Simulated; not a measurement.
# Bands by layer and vacuum level of the (100) face of fcc Sr (6-atom slab), part 3 of 3

How far below the vacuum do the levels of the (100) face of fcc Sr (6-atom slab) lie, and where along the normal do they sit?

DFT, PBEsol, plane-wave PAW, default files, scalar-relativistic.

So far, work function, upper face (eV): step 2 (relaxation) 2.54; step 3 (layer-resolved bands, DOS and potential) 2.53.

### Step 4. Other settings

This step: DFT, PBEsol, plane-wave PAW, default files, scalar-relativistic; changed: scf.occupations.method = "cold", scf.occupations.width = 0.025, crystal.symmetry = {"detect": false}.

Some settings are changed to see whether the read-outs move.

input.yaml

```yaml
crystal:
  lattice:
    - [4.3025326315, 0.0, 0.0]
    - [-4.3025326315, 4.3025326315, 0.0]
    - [0.0, 0.0, 28.21175]
  atoms:
    - { symbol: Sr, position: [1.0, 1.0, 0.7555551596] }
    - { symbol: Sr, position: [1.0, 0.5, 0.6552976076] }
    - { symbol: Sr, position: [1.0, 1.0, 0.553919909] }
    - { symbol: Sr, position: [1.0, 0.5, 0.446080091] }
    - { symbol: Sr, position: [1.0, 1.0, 0.3447023924] }
    - { symbol: Sr, position: [1.0, 0.5, 0.2444448404] }
  symmetry: { detect: false }
kpoints:
  mp_grid: { grid: [12, 12, 1] }
scf:
  occupations: { method: cold, width: 0.025 }
  n_extra_bands: 18
hamiltonian:
  xc: pbesol
  pseudopotentials: { kind: paw }
output:
  forces: true
  write_potential: true
  volumetric_format: []
  dos:
    projected: true
    de: 0.05
    e_range: [-30, 12]
    method: { smearing: { sigma: 0.15, scheme: gaussian } }
```

Launch:

```console
dft run input.yaml --threads 4 --pin off --max-ram 10240MiB --backend cpu --events-out ev --progress --plain --runs-dir out
```

Numbers of over 12 decimals in the logs are rounded to 6 here.

Log:

```text
[...]
Crystal: 6 atoms, lattice volume = 522.250 Å³
Basis set: ecut = 420 eV, 10143 PW (Γ), exchange–correlation on 60×90×384 points (8 copies of the dense FFT grid, shifted against one another)
Bands: 48, of which v1, the nominal top of the filled ones, is band 30 counted from 1 (29 counted from 0)
Symmetry: 1 space group operations
k-points: 74 of 144 (time reversal used)
[...]
SCF iter   1: F=—  HF=-20952.439506 eV  |F-HF|=—  |Δ(HF+E_count)|=         —  Δρ=2.84e-3  dr2=2.99e0  ethr=1.77e-3  ⟨swp⟩=12.1  Hψ=23379  notcnv=0  defer=65
[...]
SCF iter   9: F=-20952.367095 eV  HF=-20952.367095 eV  |F-HF|=6.84e-8  |Δ(HF+E_count)|=   1.45e-8  S|Δr|=    0.00e0  Δρ=1.18e-6  dr2=7.19e-8  ethr=1.67e-10  ⟨swp⟩=22.2  Hψ=33917  notcnv=0
SCF 1 converged in 9 iterations: F = -20952.367095 eV  dr2 = 7.19e-8
[...]
SCF converged after 9 iterations
Stability not checked: this state was not tested for a lower state beside it, because cold or Methfessel-Paxton smearing, or corrected tetrahedra, fill the levels in a way that the test cannot read (fill_not_monotonic; see scf.lower_state_search)
Free energy (F): -20952.367095 eV
[...]
Internal energy: -20952.366590 eV  (E = F + TS)
E sigma→0 (E₀):  -20952.366927 eV
Entropy (-TS):   -0.000506 eV (-0.084 meV/atom)
Fermi energy:    2.352274 eV
Step filling:    the computed levels leave a gap of 0.0011 eV = 0.0 smearing widths at the electron count; against every level under it full and every level over it empty, smearing changes F+E_penalty+E_count by -0.303 meV and its σ→0 estimate by -0.135 meV
[...]
--- Forces (eV/Å), atoms counted from 1 ---
  atom   1  Sr     0.00000002     0.00000001    -0.00506269
  atom   2  Sr     0.00000001    -0.00000001    -0.00075778
  atom   3  Sr    -0.00000003    -0.00000001    -0.13734469
  atom   4  Sr     0.00000002     0.00000002     0.13734260
  atom   5  Sr    -0.00000001     0.00000002     0.00075872
  atom   6  Sr    -0.00000001     0.00000001     0.00506313
  max |Σ_I F_I| component: 7.09e-7 eV/Å
--- Band table (eV; the first three rows and the last of 74) ---
  k-point 0: bands = [... 26 lower, -0.4061, 0.2647, 1.0082, 1.5358, 2.6073, 2.7268, 2.7813, 2.7920, ... 14 higher]
  k-point 1: bands = [... 26 lower, -0.3402, 0.3270, 1.0677, 1.5981, 2.6181, 2.7320, 2.8117, 2.8200, ... 14 higher]
  k-point 2: bands = [... 26 lower, -0.1492, 0.5053, 1.2349, 1.7753, 2.6008, 2.7037, 2.8966, 2.9047, ... 14 higher]
  k-point 73: bands = [... 26 lower, 1.0597, 1.0597, 1.2423, 1.2423, 2.4332, 2.4332, 2.6474, 2.6474, ... 14 higher]
```

It took 25 s on 4 threads of AMD EPYC 9R14 (Zen 4), shared host; peak memory 1.8 GiB; 100 s of CPU time.

This step gave:

| Quantity | Value |
| --- | --- |
| free energy | -20952.3671 eV |
| energy at zero smearing | -20952.3669 eV |
| smearing term TS | 5.06e-4 eV |
| Fermi energy | 2.352 eV |
| symmetry operations | 1 |
| share of occupied states in no projected shell | 0.0611 of the occupied states in the window |
| DOS at the Fermi level | 8.733 states/eV/cell |
| work function, upper face | 2.471 eV |
| work function, lower face | 2.471 eV |

The DOS has structure finer than the step of the table below, so its rows give means over 1 eV, whole bins alone (the curve runs from -21.1 to 1.82 eV). Peaks (eV: height): total -19.1: 39.3, -18.5: 67.7, 0.6: 16.9; Sr 4d* 0.6: 16.5, 1.7: 14.6; Sr 5s -0.8: 4.73; Sr 5p -1.8: 0.0429, -1.3: 0.0431; Sr 4p -19.1: 39.2, -18.5: 67.5.

* holds the states left over by the projection beside any projected weight of its own. DOS against E, zero at the Fermi level; means over each step; values in states/eV/cell:

```
E (eV)    total   Sr 4d*   Sr 5s    Sr 5p    Sr 4p
   -20  0.00147        0       0        0  0.00146
   -19     21.8        0  0.0609        0     21.8
   -18     14.2        0  0.0326        0     14.1
   -17        0        0       0        0        0
   -16        0        0       0        0        0
   -15        0        0       0        0        0
   -14        0        0       0        0        0
   -13        0        0       0        0        0
   -12        0        0       0        0        0
   -11        0        0       0        0        0
   -10        0        0       0        0        0
    -9        0        0       0        0        0
    -8        0        0       0        0        0
    -7        0        0       0        0        0
    -6        0        0       0        0        0
    -5        0        0       0        0        0
    -4   0.0763   9.6e-5  0.0759   2.7e-4        0
    -3     1.34  0.00874    1.32   0.0146        0
    -2     2.79    0.104    2.65   0.0365        0
    -1     5.25     1.02    4.19   0.0309        0
     0     9.33     7.90    1.43  0.00553        0
     1     12.3     11.9   0.391  0.00278        0
```

Maxima picked by a test of local sharpness, so broad peaks and shoulders can be missing; peaks within 0.45 eV of a curve's cut are left out. Valence peaks, by row:

```
photon energy (eV)  binding energy (eV)  height (% of the maximum within 13 eV)  main shell  its share (%)
              21.2                  0.1                                     100      Sr 4d*           99.2
              40.8                 18.8                                    1521       Sr 4p          99.99
              40.8                  0.1                                     100      Sr 4d*          92.88
               600                 18.6                                    1582       Sr 4p          99.97
               600                 0.15                                     100      Sr 4d*          84.85
              1487                18.55                                    2844       Sr 4p          99.97
              1487                  0.7                                     100       Sr 5s          68.68
              1487                  0.2                                   92.09      Sr 4d*          62.74
              5950                18.55                                    1650       Sr 4p          99.93
              5950                  0.8                                     100       Sr 5s          95.13
```

Spectra as before, but with a recipe of its own (widths, and in some runs the light), which changes peak heights and what is resolved: Gaussian 0.2 eV, Lorentzian 0.1 eV plus 0.05 times the binding energy, linear light, analyser at 10°, emission 30° from the normal, Fermi edge at 20 K; some photon energies differ too.

Side by side:

```
                               quantity  this run  base run  difference
         work function, upper face (eV)    2.4713    2.5256     -0.0543
         work function, lower face (eV)    2.4713    2.5256     -0.0543
DOS at the Fermi level (states/eV/cell)    8.7334    7.9375       0.796
```

The two runs differ clearly in the work function, upper face: 2.47 eV against 2.53 eV.

The work function move by 0.05 eV at most against the base run.

### Step 5. Results

| Quantity | Value |
| --- | --- |
| work function | 2.53 eV |

**Reading.** The Fermi level of the (100) face of fcc Sr (6-atom slab) lies 2.53 eV below the vacuum. These regions are too coarse for a count of the upper face's surface states. At 21.2 eV the valence spectrum has its highest listed peak within 10.8 eV at 0.2 eV (Sr 4d*). At 1486.7 eV the valence spectrum has its highest listed peak within 13 eV at 0.7 eV (Sr 5s), and the deeper Sr 4p line at 18.6 eV is higher still (without the spin–orbit splitting that a measurement shows). The shell named is the one with most of the intensity, cross sections included, not always the one with most states there. Small or evenly spaced maxima in the DOS and spectra can be ripples of the k-mesh or the slab's few quantum-well levels.

[Logs are printed without paths, hosts, clocks, repeated set-up lines and the standing remarks that a program may print on its own settings, such as how far it seeks lower states.]

[Hosts, paths, dates, database ids (printed as entryN), source tags and the programs' standing remarks are cut or masked in the printed files.]

[Maps of the electrostatic potential energy from the program leave out the sawtooth potential of an applied field or a dipole correction, so their vacuum need not be flat; work functions include it.]
